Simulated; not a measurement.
# H_N in AlGaN2 (P3m1): charge-transition levels and formation energies, part 2 of 2

Aim: at which Fermi levels does H_N in AlGaN2 (P3m1) change its charge? The model is a cell of 72 host atoms with 1 N taken out and 1 H put in.

Place-levels on PBEsol runs: charge-transition levels and formation energies with image-charge correction and potential alignment at the atomic sites.

So far: The structure; What was run first.

### Step 3. place-levels, PBEsol

A charged cell interacts with its images and the background, and its potential has another zero than the host's. place-levels removes the first by a point-charge model, screened by the static dielectric constant since the ions have relaxed around the charge, and the second by comparing potentials at atoms far from the defect.

The host is a run of the defect-free crystal in the same cutoffs, grids and k-points, so that basis and sampling errors cancel in part in the differences. Its band edges come from a run of the primitive cell that searches the zone for them. The host is run in a cell of 36 atoms on a matching mesh. Chemical potentials are energies per atom of N (N2 molecule) and H (H2 molecule), run with the same functional and cutoff.

levels.point.yaml

```yaml
host:
  run: host.point.run
  levels_from: { run: edges.point.run }
states: [qm1_M1.point.run, q0.point.run, qp1_M1.point.run, qp2.point.run, qp3_M1.point.run]
geometry_from:
  qm1_M1.point.run: qm1_M1.relax.run
  q0.point.run: q0.relax.run
  qp1_M1.point.run: qp1_M1.relax.run
  qp2.point.run: qp2.relax.run
  qp3_M1.point.run: qp3_M1.relax.run
  host.point.run: host.relax.run
chemical_potentials:
  "N":
    energy: -378.471758
    dataset: "<sha256 of the dataset>"
  H:
    energy: -15.609288
    dataset: "<sha256 of the dataset>"
epsilon: [5.11, 5.11, 5.28]
static_epsilon: [9.11, 9.11, 10.27]
vertical:
  - { from: qm1_M1.point.run, to: qm1_M1.point_neutral.run }
  - { from: qp1_M1.point.run, to: qp1_M1.point_neutral.run }
  - { from: qp2.point.run, to: qp2.point_neutral.run }
  - { from: qp3_M1.point.run, to: qp3_M1.point_neutral.run }
```

Command:

```sh
$ dft place-levels levels.point.yaml -- --threads 4 --pin off --max-ram 7536MiB
```

The program printed:

```text
[... repeated set-up lines and file paths are left out, and long positions are rounded to six places ...]
(+3/+2) 0.000 eV above the valence edge (-0.970 eV without the band-filling correction), 2.815 eV under the conduction edge
(+2/+1) 1.948 eV above the valence edge, 0.867 eV under the conduction edge; not on the lower envelope
(+1/0) 1.464 eV above the valence edge, 1.351 eV under the conduction edge; not on the lower envelope
(0/-1) 3.178 eV above the valence edge (+3.312 eV without the band-filling correction), in the conduction band
(+2/0) 1.706 eV above the valence edge, 1.109 eV under the conduction edge: charges between them are lowest nowhere
formation energy of charge +3: +1.584 eV with the Fermi level at the valence edge
formation energy of charge +2: +1.584 eV with the Fermi level at the valence edge
formation energy of charge +1: +3.531 eV with the Fermi level at the valence edge
formation energy of charge 0: +4.996 eV with the Fermi level at the valence edge
formation energy of charge -1: +8.174 eV with the Fermi level at the valence edge
vertical -1 to 0: no energy, since no alignment is typed
  the change from vertical[0].from (qm1_M1.point.run) to vertical[0].to (qm1_M1.point_neutral.run): by its potential at epsilon [5.11, 5.11, 5.28] it stands at 0.557 0.410 0.562, with an rms radius of about 2.4 Å (1.2 1.4 1.6 Å across the planes of the cell's [...]
vertical +1 to 0: no energy, since no alignment is typed
  the change from vertical[1].from (qp1_M1.point.run) to vertical[1].to (qp1_M1.point_neutral.run): by its potential at epsilon [5.11, 5.11, 5.28] it stands at 0.589 0.482 0.630, with an rms radius of about 2.2 Å (1.0 1.4 1.3 Å across the planes of the cell's [...]
vertical +2 to 0: no energy, since no alignment is typed
  the change from vertical[2].from (qp2.point.run) to vertical[2].to (qp2.point_neutral.run): by its potential at epsilon [5.11, 5.11, 5.28] it stands at 0.567 0.433 0.580, with an rms radius of about 3.6 Å (2.0 2.0 2.3 Å across the planes of the cell's [...]
vertical +3 to 0: no energy, since no alignment is typed
  the change from vertical[3].from (qp3_M1.point.run) to vertical[3].to (qp3_M1.point_neutral.run): by its potential at epsilon [5.11, 5.11, 5.28] it stands at 0.564 0.437 0.555, with an rms radius of about 4.4 Å (2.4 2.4 2.8 Å across the planes of the cell's [...]
  edges by pbesol of host.levels_from (edges.point.run), its mesh sampled to repeats of 30.58 Å (the valence edge +0.089 eV and the conduction edge -0.757 eV from those of the host's own run), gap 2.815 eV; the host is sampled to repeats of 18.88 Å
  the defect's cells are sampled to repeats of 18.88 Å, like sampling
  charge +3: -90177.7959 eV with its correction of +1.390 eV, at epsilon [9.11, 9.11, 10.27], aligned at sites: -0.2406 eV, mean over 33 atomic sites at or beyond 4.72 Å from the host's site at [0.5558, 0.4442, 0.5564] by the defect at [0.5556, 0.4444, [...]
  states[4] (qp3_M1.point.run): levels filled in part (TS 0.006 eV): its energy is of no whole electron's
  charge +2: -90170.3485 eV with its correction of +0.685 eV, at epsilon [9.11, 9.11, 10.27], aligned at sites: -0.1268 eV, mean over 33 atomic sites at or beyond 4.72 Å from the host's site at [0.5558, 0.4442, 0.5564] by the defect at [0.5556, 0.4444, [...]
  charge +1: -90159.9839 eV with its correction of +0.133 eV, at epsilon [9.11, 9.11, 10.27], aligned at sites: -0.1021 eV, mean over 33 atomic sites at or beyond 4.72 Å from the host's site at [0.5558, 0.4442, 0.5564] by the defect at [0.5556, 0.4444, [...]
  charge 0: +0.000 eV for its dipole among its images, +0.000 omitted
  charge -1: -90138.3736 eV with its correction of +0.276 eV, at epsilon [9.11, 9.11, 10.27], aligned at sites: -0.0412 eV, mean over 33 atomic sites at or beyond 4.72 Å from the host's site at [0.5558, 0.4442, 0.5564] by the defect at [0.5556, 0.4444, [...]
  of states[4] (qp3_M1.point.run): it parts from the run at its places by a charge that spreads by about 2.4 Å along one vector (1.4 Å or more is wide), by its potential at epsilon [5.11, 5.11, 5.28], taken for that of held ions (one typed too small widens [...]
  of states[3] (qp2.point.run): it parts from the run at its places by a charge that spreads by about 2 Å along one vector (1.4 Å or more is wide), by its potential at epsilon [5.11, 5.11, 5.28], taken for that of held ions (one typed too small widens it), [...]
  of states[2] (qp1_M1.point.run): its displacements don't fall off away from the defect: farther atoms stand 0.017 Å off the host's places. [...]
  of states[1] (q0.point.run): its displacements don't fall off away from the defect: farther atoms stand 0.021 Å off the host's places. [...]
  of states[0] (qm1_M1.point.run): it parts from the run at its places by a charge that spreads by about 1.4 Å along one vector (1.4 Å or more is wide), by its potential at epsilon [5.11, 5.11, 5.28], taken for that of held ions (one typed too small widens [...]
  of vertical[0].from (qm1_M1.point.run): its displacements don't fall off away from the defect: farther atoms stand 0.017 Å off the host's places. [...]
  of vertical[0].to (qm1_M1.point_neutral.run): its displacements don't fall off away from the defect: farther atoms stand 0.017 Å off the host's places. [...]
  of vertical[1].from (qp1_M1.point.run): its displacements don't fall off away from the defect: farther atoms stand 0.017 Å off the host's places. [...]
  of vertical[1].to (qp1_M1.point_neutral.run): its displacements don't fall off away from the defect: farther atoms stand 0.017 Å off the host's places. [...]
  of vertical[2].from (qp2.point.run): it parts from the run at its places by a charge that spreads by about 2 Å along one vector (1.4 Å or more is wide), by its potential at epsilon [5.11, 5.11, 5.28], taken for that of held ions (one typed too small widens [...]
  vertical[2].to (qp2.point_neutral.run): levels filled in part (TS 0.003 eV): its energy is of no whole electron's
  vertical[3].from (qp3_M1.point.run): levels filled in part (TS 0.006 eV): its energy is of no whole electron's
  of vertical[3].from (qp3_M1.point.run): its displacements don't fall off away from the defect: farther atoms stand 0.018 Å off the host's places. [...]
  vertical[3].to (qp3_M1.point_neutral.run): levels filled in part (TS 0.003 eV): its energy is of no whole electron's
  of vertical[3].to (qp3_M1.point_neutral.run): its displacements don't fall off away from the defect: farther atoms stand 0.018 Å off the host's places. [...]
```

The job ended after 0.6 s (4 threads of Arm Neoverse V2, shared host).

Levels between the charges placed, in eV above the valence top:

```csv
,gap (eV),(+3/+2),(+2/+1),(+1/0),(0/−1)
PBEsol,2.82,0.00,1.95,1.46,3.18
```

Corrections by state:

```csv
charge,moment (μB),image terms and alignment (eV),band filling (eV),ε used,"over the lowest of its charge, as the program ranks them, band filling apart (eV)"
+3,1.0,1.390,-0.970,"principal values (9.11, 9.11, 10.27)",0.000
+2,0.0,0.685,-,"principal values (9.11, 9.11, 10.27)",0.000
+1,1.0,0.133,-,"principal values (9.11, 9.11, 10.27)",0.000
0,0.0,0.000,-,-,0.000
−1,1.0,0.276,-0.134,"principal values (9.11, 9.11, 10.27)",0.000
```

The charged structures listed were also run neutral, and place-levels reads from each pair, by the potential or the spins, how wide the charge is by which they differ; that can be the carrier of either run.

```csv
charge,rms radius (Å),spread where it is widest against the cell (Å),wide from (Å),reading
+3,4.4,2.37,1.42,wide
+2,3.6,1.98,1.42,wide
+1,2.2,1.37,1.42,narrow
−1,2.4,1.42,1.42,narrow
```

The neutral runs of these pairs need not share the spin of the lowest neutral state, and very wide values only mean spread over the cell.

From the program's caveats on the states, each cut to its opening words:

- charge +3 (1 μB): it parts from the run at its places by a charge that spreads by about 2.4 Å along one vector (1.4 Å or more is wide), by its potential at epsilon [5.11, 5.11, [...]
- charge +3 (1 μB): a band-filling correction moves a carrier to the host's band edge, which changes its energy by -0.970 eV
- charge +3 (1 μB): the host's ions (past the first shell or, of a walk that freed a part, those that it held) aren't shown at rest: they stand up to 0.039 Å off their sites, 0.29 [...]
- charge +3 (1 μB): its sublattices stand up to 0.0064 Å off the host's, which by the two runs' forces adds about +0.01 eV to its energy against the host's, and moves the band [...]
- charge +3 (1 μB): its displacements don't fall off away from the defect: farther atoms stand 0.018 Å off the host's places
- charge +3 (1 μB): its moments are held at its close (magnetization.spin_locking), by a field of 0.038 eV a Bohr magneton, and its energy and levels are of the state that this [...]
- charge +2: it parts from the run at its places by a charge that spreads by about 2 Å along one vector (1.4 Å or more is wide), by its potential at epsilon [5.11, 5.11, [...]
- charge +2: its alignment with the host at atomic sites is doubtful: the mean over the far sites moves by -0.0549 eV from their farther parts to their nearer, more than [...]
- charge +1 (1 μB), −1 (1 μB): its displacements don't fall off away from the defect: farther atoms stand 0.017 Å off the host's places
- charge 0: its displacements don't fall off away from the defect: farther atoms stand 0.021 Å off the host's places
- charge −1 (1 μB): it parts from the run at its places by a charge that spreads by about 1.4 Å along one vector (1.4 Å or more is wide), by its potential at epsilon [5.11, 5.11, [...]
- charge −1 (1 μB): a band-filling correction moves a carrier to the host's band edge, which changes its energy by -0.134 eV

Chemical potentials of the elements' reference phases, run alike. Formation energy by charge state (elemental references; gap 2.82 eV):

```csv
charge,at valence top (eV),at conduction bottom (eV),correction included (eV)
+3,1.58,10.03,0.42
+2,1.58,7.21,0.69
+1,3.53,6.35,0.13
0,5.00,5.00,0.00
−1,8.17,5.36,0.14
```

(Fermi level (eV), lowest formation energy (eV)): (0.00, 1.58), (0.26, 2.10), (0.51, 2.61), (0.77, 3.12), (1.02, 3.63), (1.28, 4.14), (1.54, 4.66), (1.79, 5.00), (2.05, 5.00), (2.30, 5.00), (2.56, 5.00), (2.82, 5.00)

### Step 4. The same at the relaxations' own k-points

The relaxations' own energies give the levels at their sampling, for comparison.

levels.relax_mesh.yaml

```yaml
host:
  run: host.relax.run
  levels_from: { run: edges.relax.run }
states: [qm1_M1.relax.run, q0.relax.run, qp1_M1.relax.run, qp2.relax.run, qp3_M1.relax.run]
chemical_potentials:
  "N":
    energy: -378.471758
    dataset: "<sha256 of the dataset>"
  H:
    energy: -15.609288
    dataset: "<sha256 of the dataset>"
```

Command:

```sh
$ dft place-levels levels.relax_mesh.yaml -- --threads 4 --pin off --max-ram 7536MiB
```

The program printed:

```text
(+3/+2) 0.001 eV beneath the valence edge (-1.064 eV without the band-filling correction), in the valence band
[...]
formation energy of charge +3: +1.749 eV with the Fermi level at the valence edge
formation energy of charge +2: +1.748 eV with the Fermi level at the valence edge
formation energy of charge +1: +3.637 eV with the Fermi level at the valence edge
formation energy of charge 0: +5.212 eV with the Fermi level at the valence edge
formation energy of charge -1: +8.269 eV with the Fermi level at the valence edge
  edges by pbesol of host.levels_from (edges.relax.run), its mesh sampled to repeats of 30.58 Å (the valence edge +0.271 eV and the conduction edge -1.335 eV from those of the host's own run), gap 2.815 eV; the host is sampled to repeats of 13.89 Å
[... the lines on each state left out ...]
```

Run time: 0.19 s. Hardware: 4 threads.

Levels between neighbouring charges, in eV above the valence top:

```csv
,gap (eV),(+3/+2),(+2/+1),(+1/0),(0/−1)
"one point at (¼, ¼, ¼)",2.82,0.00,1.89,1.58,3.06
a 2×2×2 shifted mesh,2.82,0.00,1.95,1.46,3.18
```

Going from one point at (¼, ¼, ¼) to a 2×2×2 shifted mesh moves the levels that carry no band-filling term by up to 0.11 eV and formation energies against the elements by up to 0.22 eV; band-filling terms, which differ between samplings, are in these energies.

### Step 5. Results

| Property | Result |
| --- | --- |
| gap of the host | 2.82 eV (PBEsol) |
| level (plus 3/plus 2) | 0.00 eV above the valence top (-0.97 eV above the valence top without the band-filling term) |
| level (plus 2/plus 1) | 1.95 eV above the valence top, not a change between lowest states |
| level (plus 1/0) | 1.46 eV above the valence top, not a change between lowest states |
| level (0/minus 1) | 3.18 eV above the valence top, past the conduction bottom (3.31 eV above the valence top without the band-filling term) |
| level (plus 2/0) | 1.71 eV above the valence top |
| lowest of the charges placed, just above the valence top (0.02 eV) | +2 |
| lowest of the charges placed, just below the conduction bottom (0.02 eV) | 0 |
| lowest formation energy at mid-gap of the charges run, elemental references | 4.40 eV |

In words: Of the charges placed (−1, 0, +1, +2 and +3), the lowest changes at 1.71 eV (+2/0) above the valence top, in a gap of 2.82 eV. (+2/0) passes over charge +1, which lies 0.24 eV above the two there; a lower structure or spin state of it, if missed, would change that. States placed: +3 at 1 μB; +2 at 0 μB; +1 at 1 μB; 0 at 0 μB; −1 at 1 μB. Other spin states or structures, where not listed, weren't placed. The program finds carriers beyond a band edge of the host and adds a band-filling term at charge −1 (-0.13 eV) and +3 (-0.97 eV); steps to such a charge show no bound level, and a defect level inside a band would be read the same way. At charge −1 and 0 the atom put in ends up to 1.7 Å from its starting place, so the name tells the start alone and the levels can join different sites. H is taken at its element; compounds, which aren't counted here, bound the chemical potentials and would shift these formation energies. Going from one point at (¼, ¼, ¼) to a 2×2×2 shifted mesh moves the levels that carry no band-filling term by up to 0.11 eV and formation energies against the elements by up to 0.22 eV; band-filling terms, which differ between samplings, are in these energies. The program doubts the alignment of potentials for at least one state, a sign that the cell is small. Limits: PBEsol makes the gap too small and tends to spread out bound carriers; where a gas molecule sets a chemical potential or the host's formation energy, its binding is uncorrected; force components of up to 0.21 eV/Å remain in a run at the final settings.

[Logs are printed without paths, hosts, clocks, repeated set-up lines and the standing remarks that a program may print on its own settings, such as how far it seeks lower states.]

[Hosts, paths, dates, database ids (printed as entryN), source tags and the programs' standing remarks are cut or masked in the printed files.]

[Where a table of states has a column of steps, it counts the stored structures, which are thinned; the runs took as many ionic steps or more.]

[A defect's name tells the site on which it was built; relaxed atoms can leave that site.]

[For some hosts the program warned that the k-mesh of the response run may be too coarse for force constants and the static dielectric constant; such warnings are not shown here.]
